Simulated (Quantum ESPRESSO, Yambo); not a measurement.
# CaS (Oldhamite): G0W0 with Yambo, start to end, part 2 of 3

Wanted: ground state, empty states, screening and self-energy for CaS (Oldhamite).

Quantum ESPRESSO 7.5 and Yambo 5.3.0; PBE and many-body steps on it, plane waves. Known limits of the many-body steps: not at the basis limit; coarse k mesh.

So far. Step 2 (Ground state): The gap is indirect, with the least direct gap 0.81 eV higher. Step 3 (Bands along the symmetry lines): The gap is 2.353 eV, as in the run before at this level.

The database entry behind the starting cell differs from later determinations by our own check (0.1 to 0.3 % short, probably kX units), so it need not match the best structure at ambient conditions.

**4. Empty states on the mesh, 4×4×4 mesh, 550 bands**

Level of this step: DFT, PBE, plane waves, norm-conserving pseudopotentials (Quantum ESPRESSO).

The sums over transitions need many empty states on a uniform mesh; this step solves for them.

pw.in

```
&control
  calculation = 'nscf'
  prefix = 'x'
  outdir = 'o'
  pseudo_dir = 'pseudo'
/
&system
  ibrav = 0
  nat = 2
  ntyp = 2
  ecutwfc = 56.0
  nbnd = 550
  force_symmorphic = .true.
/
&electrons
  conv_thr = 1e-9
  electron_maxstep = 80
  diago_full_acc = .true.
  diago_thr_init = 5e-6
/
ATOMIC_SPECIES
  Ca 40.078 Ca.upf
  S 32.06 S.upf
CELL_PARAMETERS angstrom
  -0.0000000000 2.8430000000 2.8430000000
  2.8430000000 0.0000000000 2.8430000000
  2.8430000000 2.8430000000 0.0000000000
ATOMIC_POSITIONS crystal
  Ca 0.0000000000 0.0000000000 0.0000000000
  S 0.5000000000 0.5000000000 0.5000000000
K_POINTS automatic
  4 4 4 0 0 0
```

Run with:

```bash
OMP_NUM_THREADS=1 mpirun -n 4 pw.x -nk 4 -in pw.in > pw.out
```

Output:

```text
[banner, memory and clock lines left out]
Program PWSCF v.7.5 starts

     Atomic positions and unit cell read from directory:
     o/x.save/

     Message from routine setup:
     using ibrav=0 with symmetry is DISCOURAGED, use correct ibrav instead

     G-vector sticks info

     bravais-lattice index     =            0
     lattice parameter (alat)  =       7.5979  a.u.
     unit-cell volume          =     310.1396 (a.u.)^3
     number of atoms/cell      =            2
     number of atomic types    =            2
     number of electrons       =        16.00
     number of Kohn-Sham states=          550
     kinetic-energy cutoff     =      56.0000  Ry
     charge density cutoff     =     224.0000  Ry
     Exchange-correlation= PBE
                           (   1   4   3   4   0   0   0)

     celldm(1)=   7.597850  celldm(2)=   0.000000  celldm(3)=   0.000000
     celldm(4)=   0.000000  celldm(5)=   0.000000  celldm(6)=   0.000000

     crystal axes: (cart. coord. in units of alat)
               a(1) = (  -0.000000   0.707107   0.707107 )
               a(2) = (   0.707107   0.000000   0.707107 )
               a(3) = (   0.707107   0.707107   0.000000 )

     reciprocal axes: (cart. coord. in units 2 pi/alat)
               b(1) = ( -0.707107  0.707107  0.707107 )
               b(2) = (  0.707107 -0.707107  0.707107 )
               b(3) = (  0.707107  0.707107 -0.707107 )
     Pseudo is Norm-conserving + core correction, Zval = 10.0
     Generated using ONCVPSP code by D. R. Hamann
     Using radial grid of 1766 points,  6 beta functions with:
     Pseudo is Norm-conserving + core correction, Zval =  6.0
     Generated using ONCVPSP code by D. R. Hamann
     Using radial grid of 1146 points,  6 beta functions with:
     Ca               10.00    40.07800     Ca( 1.00)
     S                 6.00    32.06000     S ( 1.00)

     48 Sym. Ops., with inversion, found

   Cartesian axes

     site n.     atom                  positions (alat units)
         1        Ca     tau(   1) = (   0.0000000   0.0000000   0.0000000  )
         2        S      tau(   2) = (   0.7071068   0.7071068   0.7071068  )

     number of k points=     8
                       cart. coord. in units 2pi/alat
        k(    1) = (   0.0000000   0.0000000   0.0000000), wk =   0.0312500
        k(    2) = (   0.1767767   0.1767767  -0.1767767), wk =   0.2500000
        k(    3) = (  -0.3535534  -0.3535534   0.3535534), wk =   0.1250000
[...]
k(    7) = (  -0.7071068   0.0000000   0.0000000), wk =   0.0937500
        k(    8) = (  -0.7071068   0.3535534   0.0000000), wk =   0.1875000

     Dense  grid:    17477 G-vectors     FFT dimensions: (  40,  40,  40)

     The potential is recalculated from file :
     o/x.save/charge-density

     Starting wfcs are    9 randomized atomic wfcs +  541 random wfcs

     Band Structure Calculation

     End of band structure calculation

          k = 0.0000 0.0000 0.0000 (  2133 PWs)   bands (ev):

   -33.1249 -14.0989 -14.0989 -14.0989  -5.2457   6.0894   6.0894   6.0894
    10.2521  10.2521  10.2521  10.2720  10.8440  10.8440  16.9591  19.1356
    19.1356  19.1356  22.0462  22.0462  22.8303  22.8303  22.8303  30.1795
[...]
[... 57 further rows ...]
[...]
298.2355 300.2367 301.7402 301.7402 302.2215 302.2215

          k = 0.1768 0.1768-0.1768 (  2190 PWs)   bands (ev):

[...]
[... 57 further rows ...]
[...]
289.6575 289.7349 289.8480 290.6749 291.1091 292.3069

          k =-0.3536-0.3536 0.3536 (  2186 PWs)   bands (ev):

[...]
67.6120  69.7324  70.0831  70.0831  73.8433  73.8433  73.9184  73.9184
     [... 57 further rows ...]
   287.2896 287.9618 287.9618 288.0088 288.0088 288.4684 288.4807 290.6562
   293.6130 293.6130 294.3208 294.4125 294.4125 294.8211

          k = 0.3536 0.0000 0.0000 (  2181 PWs)   bands (ev):

     [... further k-points ...]

     highest occupied, lowest unoccupied level (ev):     6.0894    8.4427

     XML data file, pseudopotentials, collected wavefunctions
```

Run time: 58 s. Hardware: 4 MPI ranks of Intel Xeon Platinum 8259CL at 2.50GHz (Skylake/Cascade Lake), shared host; peak memory 0.81 GiB; 3.8 min of CPU time.

Numbers from this step:

| Property | Result |
| --- | --- |
| gap | 2.353 eV |
| k of the valence top | 0, 0, 0 |
| k of the conduction bottom | 0, -0.5, -0.5 |
| least direct gap | 3.162 eV |
| k points computed | 8 |
| lowest point of the top converged band, above the valence top | 286.2175 eV |

On this mesh the gap is 2.353 eV.

**5. Conversion and set-up**

This step: Yambo 5.3.0; conversion and set-up on PBE, plane waves, norm-conserving pseudopotentials.

The states are converted to the many-body program's format and the q mesh is built.

Run with:

```bash
(cd o/x.save; p2y > p2y.log; mv SAVE ../..); yambo > setup.log
```

Output:

```text
 Yambo, version 5.3.0

 [02] CORE Variables Setup
 =========================

  [02.01] Unit cells
  ==================

  Cell kind             :  FCC
  Atoms in the cell     :  Ca  S
  number of Ca atoms    :  1
  number of S  atoms    :  1

  List of atomic masses
  Mass of Ca    :  40.07800
  Mass of S     :  32.06000

  List of atomic coordinates    : [cc]
  Ca1       :  0.000000  0.000000  0.000000  order 1
  S1       :  5.372491  5.372491  5.372491  order 2

  Alat factors          :  5.372491  5.372491  5.372491 [a.u.]
  Direct lattice volume :  310.1396 [a.u.]
  Direct lattice vectors:  A[ 1 ]  A[ 2 ]  A[ 3 ]
   A[ 1 ]: -0.000000  1.000000  1.000000  [iru]
  -0.000000  5.372491  5.372491  [cc]
   A[ 2 ]:  1.000000  0.000000  1.000000  [iru]
   5.372491  0.000000  5.372491  [cc]
   A[ 3 ]:  1.000000  1.000000  0.000000  [iru]
   5.372491  5.372491  0.000000  [cc]

  Recip. lattice volume :  0.799802 [a.u.]
  Recip. lattice vectors:  B[ 1 ]  B[ 2 ]  B[ 3 ]
   B[ 1 ]: -0.500000  0.500000  0.500000  [iku]
  -0.584755  0.584755  0.584755  [cc]
   B[ 2 ]:  0.500000 -0.500000  0.500000  [iku]
   0.584755 -0.584755  0.584755  [cc]
   B[ 3 ]:  0.500000  0.500000 -0.500000  [iku]
   0.584755  0.584755 -0.584755  [cc]

  [02.02] Symmetries
  ==================

  Inversion symmetry    : yes
  Spatial inversion     : yes
  Inversion index       :  25
  K-space Time-reversal : no
  Magnetic symmetries   : no
  Group table correct   : yes
  Symmetries units      :  [cc]

   [S  1]:   1.0000      0.34961E-16  0.34961E-16  0.34961E-16   1.0000     -0.34961E-16 -0.34961E-16 -0.34961E-16   1.0000
   [S  2]:  -1.0000     -0.34961E-16  0.34961E-16 -0.34961E-16  -1.0000     -0.34961E-16  0.34961E-16  0.34961E-16   1.0000
   [S  3]:  -1.0000      0.34961E-16 -0.34961E-16 -0.34961E-16   1.0000      0.34961E-16  0.34961E-16 -0.34961E-16  -1.0000
[...]
[... 36 further rows ...]
   [S 47]:  0.34961E-16   1.0000     -0.34961E-16 -0.34961E-16  0.34961E-16  -1.0000       1.0000     -0.34961E-16  0.34961E-16
   [S 48]:  0.34961E-16  -1.0000      0.34961E-16 -0.34961E-16 -0.34961E-16   1.0000       1.0000      0.34961E-16 -0.34961E-16

  [02.03] Reciprocal space
  ========================

  nG shells         :  220
  nG charge         :  17477
  nG WFs            :  2721
  nC WFs            :  2209
  G-vecs. in first 22 shells:  [ Number ]
     1    9   15   27   51   59   65   89  113
    137   169   181   229   259   283   307   331   339
    387   411   459   531
  ...
  Shell energy in first 22 shells:  [ mHa ]
    0.00000      512.908      683.877      1367.75      1880.66      2051.63      2735.51      3248.42      3419.39
    4103.26      4616.17      5471.02      5983.93      6154.90      6838.77      7351.68      7522.65      8206.53
    8719.44      8890.41      9574.28      10087.2
  ...

  [02.04] K-grid lattice
  ======================

[...]
BZ  K-points                                      :   64

  K/Q-points units:
  rlu = crystal or reduced units; cc = cartesian coordinates; iku = interal k-units

  K [1]          [rlu]:  0.000000  0.000000  0.000000
         WF components:  2133
  K [2]          [rlu]: -0.43180E-17 -0.43180E-17  0.25000
         WF components:  2190
  K [3]          [rlu]:  0.86360E-17  0.86360E-17 -0.50000
         WF components:  2186
  K [4]          [rlu]:  0.84681E-17  0.25000      0.25000
         WF components:  2181
  K [5]          [rlu]: -0.26870E-16  0.25000     -0.50000
         WF components:  2200
  [... 2 further k-points ...]
  K [8]          [rlu]:  0.250000 -0.500000 -0.250000
         WF components:  2208

  [02.05] Energies & Occupations
  ==============================

  [X] === General ===
  [X] Electronic Temperature                        :  0.000000  0.000000 [eV K]
  [X] Bosonic    Temperature                        :  0.000000  0.000000 [eV K]
  [X] Finite Temperature mode                       : no
  [X] El. density                                   :  0.34814E+24 [cm-3]
  [X] Fermi Level                                   :  6.089354 [eV]

  [X] === Gaps and Widths ===
  [X] Conduction Band Min                           :  2.353334 [eV]
  [X] Valence Band Max                              :  0.000000 [eV]
  [X] Filled Bands                                  :   8
  [X] Empty Bands                                   :     9   550
  [X] Direct Gap                                    :  3.162367 [eV]
  [X] Direct Gap localized at k                     :   7
  [X] Indirect Gap                                  :  2.353334 [eV]
  [X] Indirect Gap between kpts                     :   1   7
  [X] Last valence band width                       :  1.553289 [eV]
  [X] 1st conduction band width                     :  2.871780 [eV]

  E @ K [1]:  [eV]
   -39.214      -20.188      -20.188      -20.188      -11.335     -0.10313E-10 -0.10226E-10   0.0000
    4.16274   4.16274   4.16274   4.18265   4.75465   4.75465  10.86970  13.04629
  occ @ K [1]
   2.000000  2.000000  2.000000  2.000000  2.000000  2.000000  2.000000  2.000000
[...]
E @ K [2]:  [eV]
[...]
occ @ K [2]
[...]
E @ K [3]:  [eV]
[...]
occ @ K [3]
[...]
E @ K [4]:  [eV]
[...]
occ @ K [4]
[...]
E @ K [5]:  [eV]
[...]
occ @ K [5]
[...]
[... 2 further k-points ...]
  E @ K [8]:  [eV]
[...]
occ @ K [8]
   2.000000  2.000000  2.000000  2.000000  2.000000  2.000000  2.000000  2.000000
   0.000000  0.000000  0.000000  0.000000  0.000000  0.000000  0.000000  0.000000

 [03] Transferred momenta grid and indexing
 ==========================================

 IBZ Q-points                                      :   8
 BZ  Q-points                                      :   64

 K/Q-points units:
 rlu = crystal or reduced units; cc = cartesian coordinates; iku = interal k-units

 Q [1]          [rlu]:  0.000000  0.000000  0.000000
 Q [2]          [rlu]: -0.43180E-17 -0.43180E-17  0.25000
 Q [3]          [rlu]:  0.86360E-17  0.86360E-17 -0.50000
[...]
Q [7]          [rlu]: -0.11187E-15 -0.50000     -0.50000
 Q [8]          [rlu]:  0.250000 -0.500000 -0.250000

  [03.01] X indexes
  =================

   [03.01.01] Sigma indexes
   ========================

 [06] Game Over & Game summary
```

(Continued in part 3 of 3.)

[Paths, hosts, dates, memory and timing lines, banners, echoed tables and standing remarks are left out of the program output.]

[Logs are printed without paths, hosts, clocks, repeated set-up lines and the standing remarks that a program may print on its own settings, such as how far it seeks lower states.]

[Runs of the session that timed out or met a known fault of the program may be left out.]

[Hosts, paths, dates, database ids (printed as entryN), source tags and the programs' standing remarks are cut or masked in the printed files.]
